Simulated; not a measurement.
**Tl_Al in AlN (P6_3mc), charge −2**

One charge state (−2) of a substitutional impurity in AlN (P6_3mc), run in a cell of 72 host atoms with 1 Al taken out and 1 Tl put in.

Calculated with an electronic-structure code; plane-wave PAW DFT, r2SCAN; relaxation and single points of a defect supercell at fixed charge in a uniform background.

### 1. The starting structure

The cell holds 72 atoms: 35 Al, 36 N and 1 Tl. Cell: a = 9.320 Å, b = 9.320 Å, c = 9.956 Å, α = 90.0°, β = 90.0°, γ = 120.0°. It derives from AlN (space group P6_3mc). Nearest the centre at fractional (0.444, 0.556, 0.500): Tl34 at 0.00 Å, N11 at 1.89 Å, N43 at 1.89 Å, N35 at 1.89 Å, N40 at 1.90 Å, Al9 at 3.07 Å, Al13 at 3.07 Å, Al41 at 3.07 Å. The cell carries charge −2.

Coordinates:

```xyz
72
Lattice="9.3196 0.0000 0.0000 -4.6598 8.0710 0.0000 0.0000 0.0000 9.9565" Properties=species:S:1:pos:R:3 pbc="T T T"
Al    1.5533    0.8968    2.4852
Al    0.0000    1.7936    4.9743
N     1.5533    0.8968    4.3848
N     0.0000    1.7936    1.8957
Al    1.5533    0.8968    7.4634
Al    0.0000    1.7936    9.9525
N     1.5533    0.8968    9.3631
N     0.0000    1.7936    6.8739
Al    0.0000    3.5871    2.4852
Al   -1.5533    4.4839    4.9743
N     0.0000    3.5871    4.3848
N    -1.5533    4.4839    1.8957
Al    0.0000    3.5871    7.4634
Al   -1.5533    4.4839    9.9525
N     0.0000    3.5871    9.3631
N    -1.5533    4.4839    6.8739
Al   -1.5533    6.2774    2.4852
Al   -3.1065    7.1742    4.9743
N    -1.5533    6.2774    4.3848
N    -3.1065    7.1742    1.8957
Al   -1.5533    6.2774    7.4634
Al   -3.1065    7.1742    9.9525
N    -1.5533    6.2774    9.3631
N    -3.1065    7.1742    6.8739
Al    4.6598    0.8968    2.4852
Al    3.1065    1.7936    4.9743
N     4.6598    0.8968    4.3848
N     3.1065    1.7936    1.8957
Al    4.6598    0.8968    7.4634
Al    3.1065    1.7936    9.9525
N     4.6598    0.8968    9.3631
N     3.1065    1.7936    6.8739
Al    3.1065    3.5871    2.4852
Tl    1.5533    4.4839    4.9743
N     3.1065    3.5871    4.3848
N     1.5533    4.4839    1.8957
Al    3.1065    3.5871    7.4634
Al    1.5533    4.4839    9.9525
N     3.1065    3.5871    9.3631
N     1.5533    4.4839    6.8739
Al    1.5533    6.2774    2.4852
Al    0.0000    7.1742    4.9743
N     1.5533    6.2774    4.3848
N     0.0000    7.1742    1.8957
Al    1.5533    6.2774    7.4634
Al    0.0000    7.1742    9.9525
N     1.5533    6.2774    9.3631
N     0.0000    7.1742    6.8739
Al    7.7663    0.8968    2.4852
Al    6.2130    1.7936    4.9743
N     7.7663    0.8968    4.3848
N     6.2130    1.7936    1.8957
Al    7.7663    0.8968    7.4634
Al    6.2130    1.7936    9.9525
N     7.7663    0.8968    9.3631
N     6.2130    1.7936    6.8739
Al    6.2130    3.5871    2.4852
Al    4.6598    4.4839    4.9743
N     6.2130    3.5871    4.3848
N     4.6598    4.4839    1.8957
Al    6.2130    3.5871    7.4634
Al    4.6598    4.4839    9.9525
N     6.2130    3.5871    9.3631
N     4.6598    4.4839    6.8739
Al    4.6598    6.2774    2.4852
Al    3.1065    7.1742    4.9743
N     4.6598    6.2774    4.3848
N     3.1065    7.1742    1.8957
Al    4.6598    6.2774    7.4634
Al    3.1065    7.1742    9.9525
N     4.6598    6.2774    9.3631
N     3.1065    7.1742    6.8739
```

The host's dielectric constants go in as inputs: (4.49, 4.49, 4.72) for the electrons alone, (8.15, 8.15, 9.65) with the ions, computed on the host (DFPT, PBEsol, on the r2SCAN cell), and a cell off the functional's own equilibrium shifts the ionic part.

The cell's shortest repeat is 9.3 Å.

### 2. Relaxing the atoms, r2SCAN

Random displacements of about 0.05 Å break the site symmetry at the start, so that the relaxation can reach a distorted minimum if there is one. Forces are taken at one point at (¼, ¼, ¼). The cell holds 2 electrons more than the neutral one, with a uniform background that keeps it neutral on the whole.

qm2.relax/input.yaml reads:

```yaml
crystal:
  lattice:
    - [9.31956554, 9.0e-08, 0.0]
    - [-4.65978284, 8.07098046, 0.0]
    - [0.0, 0.0, 9.95647772]
  atoms:
    - { symbol: Al, position: [0.22222222, 0.11111111, 0.24960167] }
    - { symbol: Al, position: [0.11111111, 0.22222222, 0.49960167] }
    - { symbol: "N", position: [0.22222222, 0.11111111, 0.44039833] }
    - { symbol: "N", position: [0.11111111, 0.22222222, 0.19039833] }
    - { symbol: Al, position: [0.22222222, 0.11111111, 0.74960167] }
    - { symbol: Al, position: [0.11111111, 0.22222222, 0.99960167] }
    - { symbol: "N", position: [0.22222222, 0.11111111, 0.94039833] }
    - { symbol: "N", position: [0.11111111, 0.22222222, 0.69039833] }
    - { symbol: Al, position: [0.22222222, 0.44444444, 0.24960167] }
    - { symbol: Al, position: [0.11111111, 0.55555556, 0.49960167] }
    - { symbol: "N", position: [0.22222222, 0.44444444, 0.44039833] }
    - { symbol: "N", position: [0.11111111, 0.55555556, 0.19039833] }
    - { symbol: Al, position: [0.22222222, 0.44444444, 0.74960167] }
    - { symbol: Al, position: [0.11111111, 0.55555556, 0.99960167] }
    - { symbol: "N", position: [0.22222222, 0.44444444, 0.94039833] }
    - { symbol: "N", position: [0.11111111, 0.55555556, 0.69039833] }
    - { symbol: Al, position: [0.22222222, 0.77777778, 0.24960167] }
    - { symbol: Al, position: [0.11111111, 0.88888889, 0.49960167] }
    - { symbol: "N", position: [0.22222222, 0.77777778, 0.44039833] }
    - { symbol: "N", position: [0.11111111, 0.88888889, 0.19039833] }
    - { symbol: Al, position: [0.22222222, 0.77777778, 0.74960167] }
    - { symbol: Al, position: [0.11111111, 0.88888889, 0.99960167] }
    - { symbol: "N", position: [0.22222222, 0.77777778, 0.94039833] }
    - { symbol: "N", position: [0.11111111, 0.88888889, 0.69039833] }
    - { symbol: Al, position: [0.55555556, 0.11111111, 0.24960167] }
    - { symbol: Al, position: [0.44444444, 0.22222222, 0.49960167] }
    - { symbol: "N", position: [0.55555556, 0.11111111, 0.44039833] }
    - { symbol: "N", position: [0.44444444, 0.22222222, 0.19039833] }
    - { symbol: Al, position: [0.55555556, 0.11111111, 0.74960167] }
    - { symbol: Al, position: [0.44444444, 0.22222222, 0.99960167] }
    - { symbol: "N", position: [0.55555556, 0.11111111, 0.94039833] }
    - { symbol: "N", position: [0.44444444, 0.22222222, 0.69039833] }
    - { symbol: Al, position: [0.55555556, 0.44444444, 0.24960167] }
    - { symbol: Tl, position: [0.44444444, 0.55555556, 0.49960167] }
    - { symbol: "N", position: [0.55555556, 0.44444444, 0.44039833] }
    - { symbol: "N", position: [0.44444444, 0.55555556, 0.19039833] }
    - { symbol: Al, position: [0.55555556, 0.44444444, 0.74960167] }
    - { symbol: Al, position: [0.44444444, 0.55555556, 0.99960167] }
    - { symbol: "N", position: [0.55555556, 0.44444444, 0.94039833] }
    - { symbol: "N", position: [0.44444444, 0.55555556, 0.69039833] }
    - { symbol: Al, position: [0.55555556, 0.77777778, 0.24960167] }
    - { symbol: Al, position: [0.44444444, 0.88888889, 0.49960167] }
    - { symbol: "N", position: [0.55555556, 0.77777778, 0.44039833] }
    - { symbol: "N", position: [0.44444444, 0.88888889, 0.19039833] }
    - { symbol: Al, position: [0.55555556, 0.77777778, 0.74960167] }
    - { symbol: Al, position: [0.44444444, 0.88888889, 0.99960167] }
    - { symbol: "N", position: [0.55555556, 0.77777778, 0.94039833] }
    - { symbol: "N", position: [0.44444444, 0.88888889, 0.69039833] }
    - { symbol: Al, position: [0.88888889, 0.11111111, 0.24960167] }
    - { symbol: Al, position: [0.77777778, 0.22222222, 0.49960167] }
    - { symbol: "N", position: [0.88888889, 0.11111111, 0.44039833] }
    - { symbol: "N", position: [0.77777778, 0.22222222, 0.19039833] }
    - { symbol: Al, position: [0.88888889, 0.11111111, 0.74960167] }
    - { symbol: Al, position: [0.77777778, 0.22222222, 0.99960167] }
    - { symbol: "N", position: [0.88888889, 0.11111111, 0.94039833] }
    - { symbol: "N", position: [0.77777778, 0.22222222, 0.69039833] }
    - { symbol: Al, position: [0.88888889, 0.44444444, 0.24960167] }
    - { symbol: Al, position: [0.77777778, 0.55555556, 0.49960167] }
    - { symbol: "N", position: [0.88888889, 0.44444444, 0.44039833] }
    - { symbol: "N", position: [0.77777778, 0.55555556, 0.19039833] }
    - { symbol: Al, position: [0.88888889, 0.44444444, 0.74960167] }
    - { symbol: Al, position: [0.77777778, 0.55555556, 0.99960167] }
    - { symbol: "N", position: [0.88888889, 0.44444444, 0.94039833] }
    - { symbol: "N", position: [0.77777778, 0.55555556, 0.69039833] }
    - { symbol: Al, position: [0.88888889, 0.77777778, 0.24960167] }
    - { symbol: Al, position: [0.77777778, 0.88888889, 0.49960167] }
    - { symbol: "N", position: [0.88888889, 0.77777778, 0.44039833] }
    - { symbol: "N", position: [0.77777778, 0.88888889, 0.19039833] }
    - { symbol: Al, position: [0.88888889, 0.77777778, 0.74960167] }
    - { symbol: Al, position: [0.77777778, 0.88888889, 0.99960167] }
    - { symbol: "N", position: [0.88888889, 0.77777778, 0.94039833] }
    - { symbol: "N", position: [0.77777778, 0.88888889, 0.69039833] }
  host:
    repeats: [3, 3, 2]
    atoms:
      - { symbol: Al, position: [0.66666667, 0.33333333, 0.49920333] }
      - { symbol: Al, position: [0.33333333, 0.66666667, 0.99920333] }
      - { symbol: "N", position: [0.66666667, 0.33333333, 0.88079667] }
      - { symbol: "N", position: [0.33333333, 0.66666667, 0.38079667] }
total_charge: -2
basis:
  ecutwfc: 500
  xc_grid: 2
hamiltonian:
  xc: r2scan
  pseudopotentials: { kind: paw, paw: { folder: soft_1 } }
kpoints:
  mp_grid: { grid: [1, 1, 1], shift: [0.25, 0.25, 0.25] }
scf:
  occupations: { method: fixed }
  max_iter: 60
output:
  forces: true
  charged_corrections:
    epsilon: [4.49, 4.49, 4.72]
    static_epsilon: [8.15, 8.15, 9.65]
    defect_position: [0.444444, 0.555556, 0.499602]
relax:
  f_tol: 0.02
  max_steps: 80
  random_displacement: { amplitude: 0.05, seed: 4936 }
checkpoint:
  write: "../qm2.relax.run"
  compress: false
  write_wavefunctions: true
  write_every: 100000
```

Launch:

```console
> dft run input.yaml --threads 4 --pin off --max-ram 15073MiB --backend cpu --events-out ev --progress --plain --runs-dir out
```

Numbers of over 12 decimals in the logs are rounded to 6 here.

Log:

```text
[... repeated set-up lines and file paths are left out, and long positions are rounded to six places ...]
Engine: dft, aarch64-unknown-linux-gnu
Pseudopotentials: kind: paw
Pseudopotential: Al, paw, valence charge 3, recommended cutoff 500 eV (meta_gga), soft_1/Al.paw
Pseudopotential: N, paw, valence charge 5, recommended cutoff 500 eV (meta_gga), soft_1/N.paw
Pseudopotential: Tl, paw, valence charge 13, recommended cutoff 500 eV (meta_gga), soft_1/Tl.paw
Functional definition: r2SCAN
  parameter k0 = 0.174
  parameter k1 = 0.065
  parameter a1 = 4.9479
  exchange = r2scan_x(k0 = k0, k1 = k1, a1 = a1)
  correlation = r2scan_c
Crystal: 72 atoms, lattice volume = 748.907 Å³
Basis set: ecut = 500 eV, 18913 PW (Γ), exchange–correlation on 144×144×150 points (8 copies of the dense FFT grid, shifted against one another)
Bands: 222, of which v1, the nominal top of the filled ones, is band 150 counted from 1 (149 counted from 0)
Symmetry: 1 space group operations
k-points: 1
Non-local potential: Al, projectors of the file, l = 0: 2, l = 1: 2, l = 2: 1
Non-local potential: N, projectors of the file, l = 0: 2, l = 1: 2, l = 2: 1
Non-local potential: Tl, projectors of the file, l = 0: 2, l = 1: 2, l = 2: 2, l = 3: 1
PAW form: soft (Blöchl's): semilocal exchange-correlation on the pseudo side does not see the compensation charge
PAW frozen core: Al, regenerated for the run's functional (the file was generated under x = pbe(κ = 0.804, μ = 0.219515), c = pbe(β = 0.066725))
PAW frozen core: N, regenerated for the run's functional (the file was generated under x = pbe(κ = 0.804, μ = 0.219515), c = pbe(β = 0.066725))
PAW frozen core: Tl, regenerated for the run's functional (the file was generated under x = pbe(κ = 0.804, μ = 0.219515), c = pbe(β = 0.066725))
PAW one-centre angular grid: Al, 302 points (default); XC on 160 Gauss nodes
PAW one-centre angular grid: N, 302 points (default); XC on 160 Gauss nodes
PAW one-centre angular grid: Tl, 590 points (default); XC on 160 Gauss nodes
Initial density: superposition of atomic densities (chi_scale 0.1, normalization cell, long waves kept (reshape's long-wave potential 0.36 eV rms))
Initial wavefunctions: pseudopotential atomic-orbital guess
Functional: x = r2scan, c = r2scan; τ floored in thin density (d = 2e-4 eV/Å³)
SCF iter   1: F=—  HF=-44342.107493 eV  |F-HF|=—  |Δ(HF+E_count)|=         —  Δρ=1.28e-1  dr2=1.55e2  dr2_τ=1.89e1  ethr=3.10e-3  ⟨swp⟩=4.0  Hψ=760  notcnv=0  defer=67
preconditioner: auto → Resta (q_TF=auto, 2.342 Å⁻¹)  ε∞=3.3  [insulator: Δε(μ)=1.049 eV  Ē_g=15.375 eV  n_scr=162 (ndim 8)  ℏωp=23.5 eV  f_vac=0.000  ε∞_Penn≈3.3]
SCF iter   2: F=—  HF=-44305.779533 eV  |F-HF|=—  |Δ(HF+E_count)|=    3.63e1  Δρ=4.57e-2  dr2=1.07e1  dr2_τ=3.37e0  ethr=3.10e-3  ⟨swp⟩=4.0  Hψ=486  notcnv=0  defer=65
SCF iter   3: F=—  HF=-44309.138637 eV  |F-HF|=—  |Δ(HF+E_count)|=    3.36e0  Δρ=2.33e-2  dr2=2.67e0  dr2_τ=1.51e-1  ethr=3.10e-3  ⟨swp⟩=3.0  Hψ=328  notcnv=0  defer=69
SCF iter   4: F=—  HF=-44309.543642 eV  |F-HF|=—  |Δ(HF+E_count)|=   4.05e-1  Δρ=8.35e-3  dr2=1.29e0  dr2_τ=5.00e-2  ethr=8.90e-4  ⟨swp⟩=3.0  Hψ=270  notcnv=0  defer=70
SCF iter   5: F=—  HF=-44309.427867 eV  |F-HF|=—  |Δ(HF+E_count)|=   1.16e-1  Δρ=2.41e-3  dr2=1.03e-1  dr2_τ=2.54e-3  ethr=4.30e-4  ⟨swp⟩=2.0  Hψ=234  notcnv=0  defer=70
SCF iter   6: F=—  HF=-44309.425201 eV  |F-HF|=—  |Δ(HF+E_count)|=   2.67e-3  Δρ=1.32e-3  dr2=2.54e-2  dr2_τ=9.64e-4  ethr=3.42e-5  ⟨swp⟩=4.0  Hψ=272  notcnv=0  defer=70
SCF iter   7: F=—  HF=-44309.423420 eV  |F-HF|=—  |Δ(HF+E_count)|=   1.78e-3  Δρ=5.71e-4  dr2=4.33e-3  dr2_τ=1.06e-4  ethr=8.47e-6  ⟨swp⟩=3.0  Hψ=270  notcnv=0  defer=70
SCF iter   8: F=—  HF=-44309.423111 eV  |F-HF|=—  |Δ(HF+E_count)|=   3.09e-4  Δρ=1.86e-4  dr2=4.47e-4  dr2_τ=2.31e-5  ethr=1.44e-6  ⟨swp⟩=3.0  Hψ=374  notcnv=0  defer=70
SCF iter   9: F=—  HF=-44309.423155 eV  |F-HF|=—  |Δ(HF+E_count)|=   4.34e-5  Δρ=1.04e-4  dr2=1.63e-4  dr2_τ=7.72e-6  ethr=1.49e-7  ⟨swp⟩=2.0  Hψ=264  notcnv=0  defer=70
SCF iter  10: F=—  HF=-44309.423156 eV  |F-HF|=—  |Δ(HF+E_count)|=   1.60e-6  Δρ=4.84e-5  dr2=3.54e-5  dr2_τ=1.34e-6  ethr=5.43e-8  ⟨swp⟩=2.0  Hψ=299  notcnv=0  defer=70
SCF iter  11: F=-44309.423154 eV  HF=-44309.423159 eV  |F-HF|=4.46e-6  |Δ(HF+E_count)|=   2.33e-6  Δρ=2.20e-5  dr2=9.96e-6  dr2_τ=1.35e-7  ethr=3.33e-9  ⟨swp⟩=4.0  Hψ=528  notcnv=0
SCF 1 converged in 11 iterations: F = -44309.423154 eV  dr2 = 9.96e-6
  greatest PAW one-centre occupation: 0.967 electrons in one spin orbital (limit 2), on the Tl atom at site 33 (counted from 0), in its partial waves of l = 2
relax step   1: F+E_penalty+E_count = -44309.42315407 eV  Δ(F+E_penalty+E_count) = +0.000e0 eV  max|allowed force component| = 7.911e0 eV/Å  Δτ_max = 0.0000 Å  (11 SCF iters, dr2 threshold 1.00e-5 eV, accepted)
[...]
relax step   2: F+E_penalty+E_count = -44314.33081057 eV  Δ(F+E_penalty+E_count) = -4.908e0 eV  max|allowed force component| = 4.203e0 eV/Å  Δτ_max = 0.1949 Å  (7 SCF iters, dr2 threshold 1.00e-4 eV, accepted)
relax step   3: F+E_penalty+E_count = -44317.09636506 eV  Δ(F+E_penalty+E_count) = -2.766e0 eV  max|allowed force component| = 2.907e0 eV/Å  Δτ_max = 0.1986 Å  (6 SCF iters, dr2 threshold 1.00e-4 eV, accepted)
[...]
relax step   6: F+E_penalty+E_count = -44318.29539359 eV  Δ(F+E_penalty+E_count) = -9.485e-2 eV  max|allowed force component| = 4.201e-1 eV/Å  Δτ_max = 0.1365 Å  (6 SCF iters, dr2 threshold 5.52e-5 eV, accepted)
relax step   7: F+E_penalty+E_count = -44318.31513319 eV  Δ(F+E_penalty+E_count) = -1.974e-2 eV  max|allowed force component| = 2.901e-1 eV/Å  Δτ_max = 0.0258 Å  (4 SCF iters, dr2 threshold 4.82e-5 eV, accepted)
relax step   8: F+E_penalty+E_count = -44318.31856013 eV  Δ(F+E_penalty+E_count) = -3.427e-3 eV  max|allowed force component| = 3.854e-2 eV/Å  Δτ_max = 0.0274 Å  (4 SCF iters, dr2 threshold 4.01e-5 eV, accepted)
relax step   9: F+E_penalty+E_count = -44318.31856312 eV  Δ(F+E_penalty+E_count) = -2.992e-6 eV  max|allowed force component| = 3.841e-2 eV/Å  Δτ_max = 0.0000 Å  (4 SCF iters, accepted)
relax step  10: F+E_penalty+E_count = -44318.31812334 eV  Δ(F+E_penalty+E_count) = +4.398e-4 eV  max|allowed force component| = 5.089e-2 eV/Å  Δτ_max = 0.0062 Å  (6 SCF iters, rejected (line search))
[...]
relax step  11: F+E_penalty+E_count = -44318.31925092 eV  Δ(F+E_penalty+E_count) = -6.878e-4 eV  max|allowed force component| = 6.206e-3 eV/Å  Δτ_max = 0.0030 Å  (6 SCF iters, accepted)
NSCF: frozen V_eff on 1 k-points
the band table was solved once a step of the walk had ended and its energy, with any forces and stress, was formed, with the checks that follow a solve (1191 applications of the Hamiltonian). They found nothing against the state; [...]
iter 1 solved again at ethr=5.79e-12 eV; its pass at ethr=3.10e-3 eV (dr2=1.74e-8 eV) is discarded
SCF iter   1: F=—  HF=-44318.319251 eV  |F-HF|=—  |Δ(HF+E_count)|=         —  Δρ=1.47e-6  dr2=1.74e-8  dr2_τ=1.75e-9  ethr=5.79e-12  ⟨swp⟩=1.0  Hψ=619  notcnv=0
SCF iter   2: F=-44318.319251 eV  HF=-44318.319251 eV  |F-HF|=1.39e-9  |Δ(HF+E_count)|=  7.06e-10  Δρ=6.47e-7  dr2=2.98e-9  dr2_τ=3.11e-10  ethr=5.79e-12  ⟨swp⟩=3.0  Hψ=492  notcnv=0
SCF 12 converged in 2 iterations: F = -44318.319251 eV  dr2 = 2.98e-9
NSCF: frozen V_eff on 1 k-points
the band table was solved once a step of the walk had ended and its energy, with any forces and stress, was formed, with the checks that follow a solve (787 applications of the Hamiltonian). They found nothing against the state; [...]
SCF converged after 2 iterations
Free energy (F): -44318.319251 eV
Harris-Foulkes:  -44318.319251 eV  (|F-HF|=1.39e-9)
Internal energy: -44318.319251 eV  (E = F + TS)
E sigma→0 (E₀):  -44318.319251 eV
Fermi energy:    10.288335 eV
--- Per-component energies (eV) ---
  E_band       = 492.024268
  E_kinetic    = 5977.443715
  E_local      = -8499.779815  (includes V_loc(G=0)·N_el)
  E_nonlocal   = 1887.264830
  E_hartree    = 3205.595896
  E_xc         = -3633.408878
  E_vxc        = -4385.817017  (∫ρ·V_xc dr)
  E_paw        = -31521.420371  (= ΣΔE_a)
  E_vpaw       = -1134.621395  (= ΣTr[D̂ρ^β])
  E_aug_tail   = 0.000330  (compensation charges beyond the density's cutoff)
  E_vtau       = 236.341866  (kinetic-family band-sum trace: ∫τ·v_τ [+ j·A + Jᵃ·Aᵃ] dr)
  E_ewald      = -11731.886396
  E_core_change = -2.128563  (= ΣΔE_core)
  E_smearing   = -0.000000  (= −TS)
  E_closure    = 0.000000  (closes the sum)
  E_deformation_potential = -35.040588  (in the stress; not in F)
  Σ components = -44318.319251   (vs F -44318.319251, Δ=0.00e0)
--- Forces (eV/Å), atoms counted from 1 ---
  atom   1  Al    -0.00009625    -0.00034163    -0.00279849
  atom   2  Al    -0.00190112     0.00151868    -0.00010883
  [... 6 atoms left out ...]
  atom   9  Al     0.00013298    -0.00088952     0.00564819
  [... 1 atom left out ...]
  atom  11  N     -0.00058173     0.00171203     0.00106079
  [... 1 atom left out ...]
  atom  13  Al     0.00062476    -0.00023060    -0.00311195
  [... 20 atoms left out ...]
  atom  34  Tl    -0.00040576     0.00315151     0.00086925
  atom  35  N      0.00146687     0.00004387     0.00086015
  [... 1 atom left out ...]
  atom  37  Al    -0.00161644     0.00099613    -0.00317656
  [... 2 atoms left out ...]
  atom  40  N      0.00058255    -0.00617536     0.00432210
  atom  41  Al    -0.00021498     0.00074790     0.00437356
  [... 1 atom left out ...]
  atom  43  N     -0.00049257    -0.00168020     0.00107113
  [... 1 atom left out ...]
  atom  45  Al     0.00043088     0.00177775    -0.00430219
  [... 27 atoms left out ...]
  max |Σ_I F_I| component: 2.48e-2 eV/Å
--- Charged-cell corrections in eV (Makov–Payne, q = -2.000 e, ε = [8.150, 8.150, 9.650]) ---
  F (periodic)     = -44318.319251  (uncorrected; the corrections below are reported, never added to it)
  E_corr1          = +1.051110  (monopole, q²α_M/2ε̄L, of the cell on which ε is isotropic)
  F Makov-Payne    = -44317.268141  (F + E_corr1; no measured alignment; for a localised charge, not one spread in a band: unchecked)
  no potential alignment in this run, which stands beside a crystal: run the host's input off dft write-host-input, and read the two finished runs by dft place-levels (neither reads a slab, a wire or a sheet, whose cell leaves a vacuum)
--- Band table (eV) ---
  k-point 0: bands = ["-8.6032", "-8.3128", "-8.2216", "-8.1226", [... 214 left out ...] "18.2838", "18.4383", "18.5201", "18.7034"]
--- Relaxed structure (11 steps of the walk, 10 accepted, 0 SCFs on fresh bases) ---
  F+E_penalty+E_count = -44318.31925092 eV   max|allowed force component| = 6.206e-3 eV/Å
  atoms:
    - { symbol: Al, position: [0.221710, 0.110268, 0.250177] }
    - { symbol: Al, position: [0.109972, 0.223487, 0.497677] }
    [... 6 atoms left out ...]
    - { symbol: Al, position: [0.219632, 0.442851, 0.238143] }
    [... 1 atom left out ...]
    - { symbol: N, position: [0.183271, 0.424570, 0.418934] }
    [... 1 atom left out ...]
    - { symbol: Al, position: [0.219141, 0.442764, 0.761292] }
    [... 20 atoms left out ...]
    - { symbol: Tl, position: [0.443049, 0.556170, 0.516938] }
    - { symbol: N, position: [0.572689, 0.426585, 0.419933] }
    [... 1 atom left out ...]
    - { symbol: Al, position: [0.556589, 0.442716, 0.761405] }
    [... 2 atoms left out ...]
    - { symbol: N, position: [0.444282, 0.555045, 0.780150] }
    - { symbol: Al, position: [0.556488, 0.779697, 0.238181] }
    [... 1 atom left out ...]
    - { symbol: N, position: [0.574797, 0.815992, 0.418977] }
    [... 1 atom left out ...]
    - { symbol: Al, position: [0.556590, 0.780203, 0.761290] }
    [... 27 atoms left out ...]
```

Run time: 2.3 min. Hardware: 4 threads of Arm Neoverse V2, shared host; peak memory 1.7 GiB; 9 min of CPU time.

(Part 1 of 2 ends here.)

[Logs are printed without paths, hosts, clocks, repeated set-up lines and the standing remarks that a program may print on its own settings, such as how far it seeks lower states.]

[Hosts, paths, dates, database ids (printed as entryN), source tags and the programs' standing remarks are cut or masked in the printed files.]

[A defect's name tells the site on which it was built; relaxed atoms can leave that site.]

[For some hosts the program warned that the k-mesh of the response run may be too coarse for force constants and the static dielectric constant; such warnings are not shown here.]
